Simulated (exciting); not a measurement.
Two BSE runs for the N K edge of Sr2NCl, space group R-3m. Run A: exciting, all-electron LAPW+lo, LDA, exchange and screened direct term (singlet BSE), 3×3×3 shifted k points, 42 conduction bands, |G+q| up to 3 bohr⁻¹, full RPA screening with nempty = 71, Lorentzian half width 0.45 eV. Run B differs in one setting: k mesh, kernel cutoff, basis, band set, screening or width.

Energy from the Kohn–Sham onset, core level to the lowest empty state found on the meshes used; one zero for both, scaled to A's maximum:

| E (eV) | A | B |
| --- | --- | --- |
| -5.5 | 0.01 | 0.00 |
| -5.0 | 0.02 | 0.00 |
| -4.5 | 0.02 | 0.00 |
| -4.0 | 0.02 | 0.01 |
| -3.5 | 0.03 | 0.01 |
| -3.0 | 0.03 | 0.01 |
| -2.5 | 0.04 | 0.01 |
| -2.0 | 0.06 | 0.01 |
| -1.5 | 0.08 | 0.02 |
| -1.0 | 0.14 | 0.04 |
| -0.5 | 0.28 | 0.11 |
| 0.0 | 0.55 | 0.65 |
| 0.5 | 0.84 | 1.03 |
| 1.0 | 1.00 | 1.11 |
| 1.5 | 0.99 | 1.52 |
| 2.0 | 0.72 | 0.60 |
| 2.5 | 0.54 | 0.54 |
| 3.0 | 0.50 | 0.40 |
| 3.5 | 0.54 | 0.63 |
| 4.0 | 0.55 | 0.55 |
| 4.5 | 0.52 | 0.49 |
| 5.0 | 0.48 | 0.50 |
| 5.5 | 0.45 | 0.45 |
| 6.0 | 0.38 | 0.42 |
| 6.5 | 0.30 | 0.30 |
| 7.0 | 0.25 | 0.22 |
| 7.5 | 0.24 | 0.15 |
| 8.0 | 0.29 | 0.29 |
| 8.5 | 0.32 | 0.37 |
| 9.0 | 0.29 | 0.28 |
| 9.5 | 0.27 | 0.22 |
| 10.0 | 0.28 | 0.29 |
| 10.5 | 0.29 | 0.31 |
| 11.0 | 0.24 | 0.22 |
| 11.5 | 0.22 | 0.26 |
| 12.0 | 0.20 | 0.18 |
| 12.5 | 0.20 | 0.22 |
| 13.0 | 0.19 | 0.19 |
| 13.5 | 0.17 | 0.16 |
| 14.0 | 0.16 | 0.18 |
| 14.5 | 0.15 | 0.11 |
| 15.0 | 0.16 | 0.16 |
| 15.5 | 0.18 | 0.18 |
| 16.0 | 0.19 | 0.20 |
| 16.5 | 0.18 | 0.14 |
| 17.0 | 0.19 | 0.21 |
| 17.5 | 0.19 | 0.21 |
| 18.0 | 0.17 | 0.17 |
| 18.5 | 0.16 | 0.14 |
| 19.0 | 0.18 | 0.22 |
| 19.5 | 0.19 | 0.20 |
| 20.0 | 0.20 | 0.20 |
| 20.5 | 0.21 | 0.27 |

Q: Which is the likeliest?

The half width (eV) from 0.45 to 0.11. The spectrum differs from run A by 27 % r.m.s. The highest maximum lies at 0.8 eV (1.69), against 0.9 eV (1.00). Only the width of each line changes; the area stays. A table step wider than the lines misses their tops. Other settings could leave a like mark; this is the change that was made.

Measured cost of this study's runs, whether or not they are used above (exciting, LDA, LAPW, Sr2NCl, 4 atoms, k-mesh 3×3×3), on shared hosts:

| run | empty bands | hardware | runs | wall time |
| --- | --- | --- | --- | --- |
| SCF | – | 4 MPI ranks of Arm Neoverse V1 | 2 | 26 to 27 s each |
| core-level BSE | 42 | 4 MPI ranks of Arm Neoverse V1 | 1 | 21 min |
| core-level BSE, from stored matrix elements | 42 | 4 threads of Arm Neoverse V1 | 1 | 9 s |

Each time is that of one step. Some steps read the files of earlier runs, which need not all be listed here.

[Hosts, paths, dates, database ids (printed as entryN), source tags and the programs' standing remarks are cut or masked in the printed files.]
